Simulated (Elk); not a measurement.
# Does EuAl2Ge2 carry moments in Elk?, part 2 of 2

Wanted: the moments of EuAl2Ge2 and the energy gained by spin polarisation.

Elk 11.2.3 (patched build); PBE; all-electron APW+lo, Dirac cores, scalar-relativistic bands.

So far. Step 2 (Start 1: ferro +): After 24 cycles the largest moment stands at 6.79 μB.

**3. Run 2 (no spin polarisation)**

This run holds no moments, which gives a state to set the others against.

The input, elk.in:

```
tasks
  0

xctype
  20

epsengy
  1e-05

maxscl
  100

rgkmax
  7.0

nempty
  12

swidth
  0.003

lmaxi
  3

sppath
  './'

avec
  7.96330588917 0.00000000000 0.00000000000
  -3.98165294459 6.89642519804 0.00000000000
  0.00000000000 0.00000000000 13.83279523226

atoms
  3
  'Eu.in'
  1
  0.0000000000 0.0000000000 0.0000000000   0.000000 0.000000 0.000000
  'Al.in'
  2
  0.3333333333 0.6666666667 0.6383000000   0.000000 0.000000 0.000000
  0.6666666667 0.3333333333 0.3617000000   0.000000 0.000000 0.000000
  'Ge.in'
  2
  0.3333333333 0.6666666667 0.2684000000   0.000000 0.000000 0.000000
  0.6666666667 0.3333333333 0.7316000000   0.000000 0.000000 0.000000

ngridk
  8 8 4
```

On the command line:

```bash
$ OMP_NUM_THREADS=2 elk
```

Numbers of over 12 decimals in the logs are rounded to 6 here.

The log of the run:

```text
Warning(gndstate): core states of species 2 leak from the muffin-tin :   0.4653696994E-03
Warning(gndstate): core states of species 3 leak from the muffin-tin :   0.3404032251E-03

--- INFO.OUT ---
┌─────────────────────────┐
│ Elk code version 11.2.3 │
└─────────────────────────┘

All units are atomic (Hartree, Bohr, etc.)

┌─────────────────────────────────────────────────┐
│ Ground-state run starting from atomic densities │
└─────────────────────────────────────────────────┘

Lattice vectors :
   7.963305889       0.000000000       0.000000000
  -3.981652945       6.896425198       0.000000000
   0.000000000       0.000000000       13.83279523

Species : 1 (Eu)
 parameters loaded from : Eu.in
 name : europium
 nuclear charge    :   -63.00000000
 electronic charge :    63.00000000
 atomic mass :    277013.4259
 muffin-tin radius :    2.800000000
 number of radial points in muffin-tin :   1393
 inner part over the whole radius :   0.9899008687E-02
 number on inner part of muffin-tin    :    997
 approximate nuclear radius :   0.9548609764E-04
 number of mesh points to nuclear radius :    510
 atomic positions (lattice), magnetic fields (Cartesian) :
  1 :   0.00000000  0.00000000  0.00000000    0.00000000  0.00000000  0.00000000

Species : 2 (Al)
 parameters loaded from : Al.in
 name : aluminium
 nuclear charge    :   -13.00000000
 electronic charge :    13.00000000
 atomic mass :    49184.33496
 muffin-tin radius :    2.200000000
 number of radial points in muffin-tin :    793
 inner part over the whole radius :   0.9821194981E-02
 number on inner part of muffin-tin    :    552
 approximate nuclear radius :   0.5839653600E-04
 number of mesh points to nuclear radius :    244
 atomic positions (lattice), magnetic fields (Cartesian) :
  1 :   0.33333333 -0.33333333 -0.36170000    0.00000000  0.00000000  0.00000000
  2 :  -0.33333333  0.33333333  0.36170000    0.00000000  0.00000000  0.00000000

Species : 3 (Ge)
 parameters loaded from : Ge.in
 name : germanium
 nuclear charge    :   -32.00000000
 electronic charge :    32.00000000
 atomic mass :    132414.6196
 muffin-tin radius :    2.400000000
 number of radial points in muffin-tin :    993
 inner part over the whole radius :   0.9906635991E-02
 number on inner part of muffin-tin    :    702
 approximate nuclear radius :   0.7637961215E-04
 number of mesh points to nuclear radius :    340
 atomic positions (lattice), magnetic fields (Cartesian) :
  1 :   0.33333333 -0.33333333  0.26840000    0.00000000  0.00000000  0.00000000
  2 :  -0.33333333  0.33333333 -0.26840000    0.00000000  0.00000000  0.00000000

Total number of atoms per unit cell :    5
Total muffin-tin volume :    296.9684704
 ratio of muffin-tin to unit cell volume :   0.3909155673

Spin treatment :
 spin-unpolarised

Number of Bravais lattice symmetries :   24
Number of crystal symmetries         :   12
Crystal has inversion symmetry
Real symmetric eigensolver will be used

k-point grid :      8     8     4
k-point offset :    0.000000000       0.000000000       0.000000000
k-point set is reduced with full crystal symmetry group
Total number of k-points :       35

Muffin-tin radius times maximum |G+k| :    7.000000000
 using average radius
Maximum |G+k| for APW functions       :    2.916666667
Maximum (1/2)|G+k|²                   :    4.253472222
Maximum |G| for potential and density :    12.00000000
Constant for pseudocharge density :    8
 order of it for each species :   15  15  15
 order of it for pair densities of each species (exact exchange by exxq0 0: 15) :   13   7  10
Radial integration step length :    1

G-vector grid sizes :     32    32    54
Number of G-vectors :    22205

Maximum angular momentum used for
 APW functions            :    8
 outer part of muffin-tin :    6
 inner part of muffin-tin :    3

Number of empty states         :     60
Total number of valence states :     92
Total number of core states    :     90

Third-order local-orbitals added for an l without core states : T
Total number of local-orbitals :     94

Exchange-correlation functional :     20     0     0
 Perdew-Burke-Ernzerhof, Phys. Rev. Lett. 77, 3865 (1996)
 gradient requirement :    1
 generalised gradient approximation (GGA)

Smearing type :    3
 Fermi-Dirac
Smearing width :   0.3000000000E-02
Effective electronic temperature (K) :    947.3250744

Mixing type :    3
 Broyden mixing, J. Phys. A: Math. Gen. 17, L317 (1984)

Kohn-Sham potential initialised from atomic data

┌──────────────────────────────┐
│ Self-consistent loop started │
└──────────────────────────────┘

┌─────────────────┐
│ Loop number : 1 │
└─────────────────┘

Energies :
 Fermi                       :     0.236749
 sum of occupied eigenvalues :     -9365.8129373276
 electron kinetic            :      16468.890716520
 core electron kinetic       :      15953.100199194
 Coulomb                     :     -31557.948765110
 Coulomb potential           :     -25554.697978696
 nuclear-nuclear             :     -1440.2013929112
 electron-nuclear            :     -34706.944475471
 Hartree                     :      4589.1971032721
 Madelung                    :     -18780.599775762
 xc potential                :     -280.00567515141
 exchange                    :     -424.63028911405
 correlation                 :     -7.656723
 electron entropic           :    -0.42908358990120E-02
 total energy                :     -15521.349351905

Density of states at Fermi energy :    147.9685322
 (states/Hartree/unit cell)

Estimated indirect band gap :   0.7112630720E-03
 from k-point 3 to k-point 2
Estimated direct band gap   :   0.3013492022E-02
 at k-point 12

Charges :
 core                        :    90.00000000
 valence                     :    63.00000000
 interstitial                :    11.50604415
 muffin-tins (core leakage)
  species : 1 (Eu)
   atom 1                    :    55.60814570     (  0.1928277708E-04)
  species : 2 (Al)
   atom 1                    :    11.63111509     (  0.4836859839E-03)
   atom 2                    :    11.63111509     (  0.4836859839E-03)
  species : 3 (Ge)
   atom 1                    :    31.31178999     (  0.3471415226E-03)
   atom 2                    :    31.31178999     (  0.3471415226E-03)
 total in muffin-tins        :    141.4939558
 total calculated charge     :    152.9977364
 total charge                :    153.0000000
 error                       :   0.2263638255E-02

[... earlier loops left out ...]

┌──────────────────┐
│ Loop number : 29 │
└──────────────────┘

Energies :
 Fermi                       :     0.232302
 sum of occupied eigenvalues :     -9359.6426512878
 electron kinetic            :      16573.710365522
 core electron kinetic       :      15951.331907670
 Coulomb                     :     -31669.795935498
 Coulomb potential           :     -25359.840390902
 nuclear-nuclear             :     -1440.2013929112
 electron-nuclear            :     -35126.024182335
 Hartree                     :      4896.4296397487
 Madelung                    :     -18989.875740047
 xc potential                :     -573.51262590764
 exchange                    :     -432.29692993621
 correlation                 :     -7.737596
 electron entropic           :    -0.26628196709294E-01
 total energy                :     -15536.146724064

Density of states at Fermi energy :    1034.029708
 (states/Hartree/unit cell)

Estimated indirect band gap :   0.2490451165E-05
 from k-point 24 to k-point 3
Estimated direct band gap   :   0.1583010093E-03
 at k-point 12

Charges :
 core                        :    90.00000000
 valence                     :    63.00000000
 interstitial                :    8.239841516
 muffin-tins (core leakage)
  species : 1 (Eu)
   atom 1                    :    61.01809397     (  0.1649092475E-04)
  species : 2 (Al)
   atom 1                    :    11.17556656     (  0.4653696994E-03)
   atom 2                    :    11.17556656     (  0.4653696994E-03)
  species : 3 (Ge)
   atom 1                    :    30.69546570     (  0.3404032251E-03)
   atom 2                    :    30.69546570     (  0.3404032251E-03)
 total in muffin-tins        :    144.7601585
 total calculated charge     :    152.9981325
 total charge                :    153.0000000
 error                       :   0.1867540434E-02

┌──────────────────────────────┐
│ Self-consistent loop stopped │
└──────────────────────────────┘

Warning : core states of species 2 leak from the muffin-tin :   0.4653696994E-03

Warning : core states of species 3 leak from the muffin-tin :   0.3404032251E-03

Wrote STATE.OUT
```

Elapsed: 83 s, on 2 threads of Arm Neoverse V2, shared host; peak memory 0.17 GiB.

Read from the output:

```yaml
density_of_states_at_the_fermi_level: 38.00 states/eV/cell
final_state: non-magnetic (no spin polarisation)
```

It lies 6770 meV a seeded atom over the first start.

**4. Ranking**

These are free energies at a smearing of 0.0816 eV, so its entropy term is in the differences. They are divided by the number of seeded atoms, so that cells of unlike size compare.

Orders:

| start | final state | typed order kept | energy over the lowest (meV a seeded atom) | largest sphere moment (μB) | net moment (μB a primitive cell) | DOS at the Fermi level (states/eV a primitive cell) | mesh matched | CPU time (s) |
| --- | --- | --- | --- | --- | --- | --- | --- | --- |
| ferro + | ferromagnetic | yes | 0 | 6.789 | 6.907 | 1.835 | yes | 1246 |
| no spin polarisation | non-magnetic | - | 6770 | 0 | 0 | 38 | yes | 159.6 |

**5. Orbital moments**

Orbital moments arise only with spin–orbit coupling, and measured moments hold them.

The run goes on from the saved lowest state, with the moments along the z axis of the cell.

Edit elk.in of step 3 so:

```diff
@@ -1,3 +1,4 @@
 tasks
-  0
+  1
+  15
 
@@ -5,2 +6,5 @@
   20
+
+reducebf
+  0.6
 
@@ -24,2 +28,11 @@
 
+spinpol
+  .true.
+
+spinorb
+  .true.
+
+cmagz
+  .true.
+
 sppath
@@ -36,3 +49,3 @@
   1
-  0.0000000000 0.0000000000 0.0000000000   0.000000 0.000000 0.000000
+  0.0000000000 0.0000000000 0.0000000000   0.000000 0.000000 -0.000375
   'Al.in'
```

On the command line:

```bash
$ OMP_NUM_THREADS=2 elk
```

The log of the run:

```text
Warning(gndstate): core states of species 2 leak from the muffin-tin :   0.4656218981E-03
Warning(gndstate): core states of species 3 leak from the muffin-tin :   0.3408377251E-03
Warning(chksvso): spin-orbit splittings by the second variation are low [figures from our tests cut]: local-orbitals by j (lorbdm 7 and 8, zora) mend levels alone

--- INFO.OUT ---
┌─────────────────────────┐
│ Elk code version 11.2.3 │
└─────────────────────────┘

All units are atomic (Hartree, Bohr, etc.)

┌──────────────────────────────────────────┐
│ Ground-state run resuming from STATE.OUT │
└──────────────────────────────────────────┘

Lattice vectors :
   7.963305889       0.000000000       0.000000000
  -3.981652945       6.896425198       0.000000000
   0.000000000       0.000000000       13.83279523

Species : 1 (Eu)
 parameters loaded from : Eu.in
 name : europium
 nuclear charge    :   -63.00000000
 electronic charge :    63.00000000
 atomic mass :    277013.4259
 muffin-tin radius :    2.800000000
 number of radial points in muffin-tin :   1393
 inner part over the whole radius :   0.9899008687E-02
 number on inner part of muffin-tin    :    997
 approximate nuclear radius :   0.9548609764E-04
 number of mesh points to nuclear radius :    510
 atomic positions (lattice), magnetic fields (Cartesian) :
  1 :   0.00000000  0.00000000  0.00000000    0.00000000  0.00000000  0.00000000

Species : 2 (Al)
 parameters loaded from : Al.in
 name : aluminium
 nuclear charge    :   -13.00000000
 electronic charge :    13.00000000
 atomic mass :    49184.33496
 muffin-tin radius :    2.200000000
 number of radial points in muffin-tin :    793
 inner part over the whole radius :   0.9821194981E-02
 number on inner part of muffin-tin    :    552
 approximate nuclear radius :   0.5839653600E-04
 number of mesh points to nuclear radius :    244
 atomic positions (lattice), magnetic fields (Cartesian) :
  1 :   0.33333333 -0.33333333 -0.36170000    0.00000000  0.00000000  0.00000000
  2 :  -0.33333333  0.33333333  0.36170000    0.00000000  0.00000000  0.00000000

Species : 3 (Ge)
 parameters loaded from : Ge.in
 name : germanium
 nuclear charge    :   -32.00000000
 electronic charge :    32.00000000
 atomic mass :    132414.6196
 muffin-tin radius :    2.400000000
 number of radial points in muffin-tin :    993
 inner part over the whole radius :   0.9906635991E-02
 number on inner part of muffin-tin    :    702
 approximate nuclear radius :   0.7637961215E-04
 number of mesh points to nuclear radius :    340
 atomic positions (lattice), magnetic fields (Cartesian) :
  1 :   0.33333333 -0.33333333  0.26840000    0.00000000  0.00000000  0.00000000
  2 :  -0.33333333  0.33333333 -0.26840000    0.00000000  0.00000000  0.00000000

Total number of atoms per unit cell :    5
Total muffin-tin volume :    296.9684704
 ratio of muffin-tin to unit cell volume :   0.3909155673

Spin treatment :
 spin-polarised
 spin-orbit coupling
 global magnetic field (Cartesian) :    0.000000000       0.000000000       0.000000000
 collinear magnetisation in z-direction

Number of Bravais lattice symmetries :   24
Number of crystal symmetries         :    6
Crystal has inversion symmetry
Real symmetric eigensolver will be used

k-point grid :      8     8     4
k-point offset :    0.000000000       0.000000000       0.000000000
k-point set is reduced with full crystal symmetry group
Total number of k-points :       46

Muffin-tin radius times maximum |G+k| :    7.000000000
 using average radius
Maximum |G+k| for APW functions       :    2.916666667
Maximum (1/2)|G+k|²                   :    4.253472222
Maximum |G| for potential and density :    12.00000000
Constant for pseudocharge density :    8
 order of it for each species :   15  15  15
 order of it for pair densities of each species (exact exchange by exxq0 0: 15) :   13   7  10
Radial integration step length :    1

G-vector grid sizes :     32    32    54
Number of G-vectors :    22205

Maximum angular momentum used for
 APW functions            :    8
 outer part of muffin-tin :    6
 inner part of muffin-tin :    3

Number of empty states         :     60
Total number of valence states :    184
Total number of core states    :     90

Third-order local-orbitals added for an l without core states : T
Total number of local-orbitals :     94

Exchange-correlation functional :     20     0     0
 Perdew-Burke-Ernzerhof, Phys. Rev. Lett. 77, 3865 (1996)
 gradient requirement :    1
 generalised gradient approximation (GGA)

Smearing type :    3
 Fermi-Dirac
Smearing width :   0.3000000000E-02
Effective electronic temperature (K) :    947.3250744

Mixing type :    3
 Broyden mixing, J. Phys. A: Math. Gen. 17, L317 (1984)

Potential read in from STATE.OUT

┌──────────────────────────────┐
│ Self-consistent loop started │
└──────────────────────────────┘

[... earlier loops left out ...]

┌──────────────────┐
│ Loop number : 14 │
└──────────────────┘

Energies :
 Fermi                       :     0.227521
 sum of occupied eigenvalues :     -9355.9052396977
 electron kinetic            :      16573.950809890
 core electron kinetic       :      15950.495117351
 Coulomb                     :     -31669.921570791
 Coulomb potential           :     -25355.807045669
 nuclear-nuclear             :     -1440.2013929112
 electron-nuclear            :     -35130.293874424
 Hartree                     :      4900.5736965440
 Madelung                    :     -18992.018047957
 xc potential                :     -573.46706962301
 xc effective B-field        :    -0.581935
 external B-field            :      0.000000
 exchange                    :     -432.72317190757
 correlation                 :     -7.711215
 electron entropic           :    -0.19418737186195E-02
 total energy                :     -15536.407089967
 (external B-field energy excluded from total)

Density of states at Fermi energy :    55.03592818
 (states/Hartree/unit cell)

Estimated indirect band gap :   0.2749614154E-03
 from k-point 13 to k-point 20
Estimated direct band gap   :   0.2704014054E-02
 at k-point 13

Charges :
 core                        :    90.00000000
 valence                     :    63.00000000
 interstitial                :    8.129099165
 muffin-tins (core leakage)
  species : 1 (Eu)
   atom 1                    :    61.10022256     (  0.1789786583E-04)
  species : 2 (Al)
   atom 1                    :    11.17809574     (  0.4656218981E-03)
   atom 2                    :    11.17809574     (  0.4656218981E-03)
  species : 3 (Ge)
   atom 1                    :    30.70724340     (  0.3408377251E-03)
   atom 2                    :    30.70724340     (  0.3408377251E-03)
 total in muffin-tins        :    144.8709008
 total calculated charge     :    152.9981360
 total charge                :    153.0000000
 error                       :   0.1864036042E-02

Moments :
 interstitial                :   0.1941465089
 muffin-tins
  species : 1 (Eu)
   atom 1                    :    6.740554839
  species : 2 (Al)
   atom 1                    :  -0.7395671430E-02
   atom 2                    :  -0.7395671430E-02
  species : 3 (Ge)
   atom 1                    :  -0.3330538014E-01
   atom 2                    :  -0.3330538014E-01
 total in muffin-tins        :    6.659152736
 total moment                :    6.853299245

┌──────────────────────────────┐
│ Self-consistent loop stopped │
└──────────────────────────────┘

Warning : core states of species 2 leak from the muffin-tin :   0.4656218981E-03

Warning : core states of species 3 leak from the muffin-tin :   0.3408377251E-03

Wrote STATE.OUT
```

It took 11 min on 2 threads; peak memory 0.37 GiB.

Spin moment in the muffin-tin sphere by atom:

| atom | spin moment in the muffin-tin sphere (μB) |
| --- | --- |
| Eu1 | 6.74 |
| Al2 | -0.01 |
| Al3 | -0.01 |
| Ge4 | -0.03 |
| Ge5 | -0.03 |

Read from the output:

```yaml
density_of_states_at_the_fermi_level: 2.023 states/eV/cell
moment_between_the_spheres: 0.1941 μB
magnetization: 6.853 μB
final_state: ferromagnetic
```

Orbital moment <L> in the sphere by atom:

| atom | x (μB) | y (μB) | z (μB) | size |
| --- | --- | --- | --- | --- |
| Eu1 | 0.000 | 0.000 | -0.287 | 0.287 |
| Al2 | 0.000 | 0.000 | 0.000 | 0.000 |
| Al3 | 0.000 | 0.000 | 0.000 | 0.000 |
| Ge4 | 0.000 | 0.000 | 0.001 | 0.001 |
| Ge5 | 0.000 | 0.000 | 0.001 | 0.001 |

**6. What came out**

```
lower run                                                            : with moments
largest site moment                                                  : 6.79 μB
energy gained by spin polarisation                                   : 6770 meV a seeded atom
with spin–orbit coupling: largest spin moment and its orbital moment : 6.74 and -0.287 μB
```

In words: The crystal holds moments, up to 6.79 μB, and gains 6770 meV a seeded atom by them. The shell is near half filling, so the orbital moment is small beside the spin. A half-filled f shell should have none: without a U, f states near the Fermi level give this artefact. No antiferromagnetic order was tried, so the session says nothing on how the moments order. A measured saturation moment is set beside the cell's net spin and orbital moment from the run with spin–orbit coupling, divided by the number of magnetic atoms. The f shell is half filled, so the spin-only picture is fair. Without a U the functional spreads the 4f electrons too much, so the state and its energies are unreliable.

Calculation against experiment:

| quantity | measured | PBE |
| --- | --- | --- |
| moment (Eu) (μB) | 7 | 6.57 (-6.2 %) |

Measured values from arxiv:2301.09613 (2023).

How well it matches: The moment is off by -6.2 %. No cell relaxation is part of this session.

[Logs and program files are shortened in this print: banners, set-up blocks, solver, clock and traceback lines can be left out without a mark of their own.]

[Logs are printed without paths, hosts, clocks, repeated set-up lines and the standing remarks that a program may print on its own settings, such as how far it seeks lower states.]

[Hosts, paths, dates, database ids (printed as entryN), source tags and the programs' standing remarks are cut or masked in the printed files.]

[Where a cell is said to come from a database of computed structures, the database is the Materials Project.]
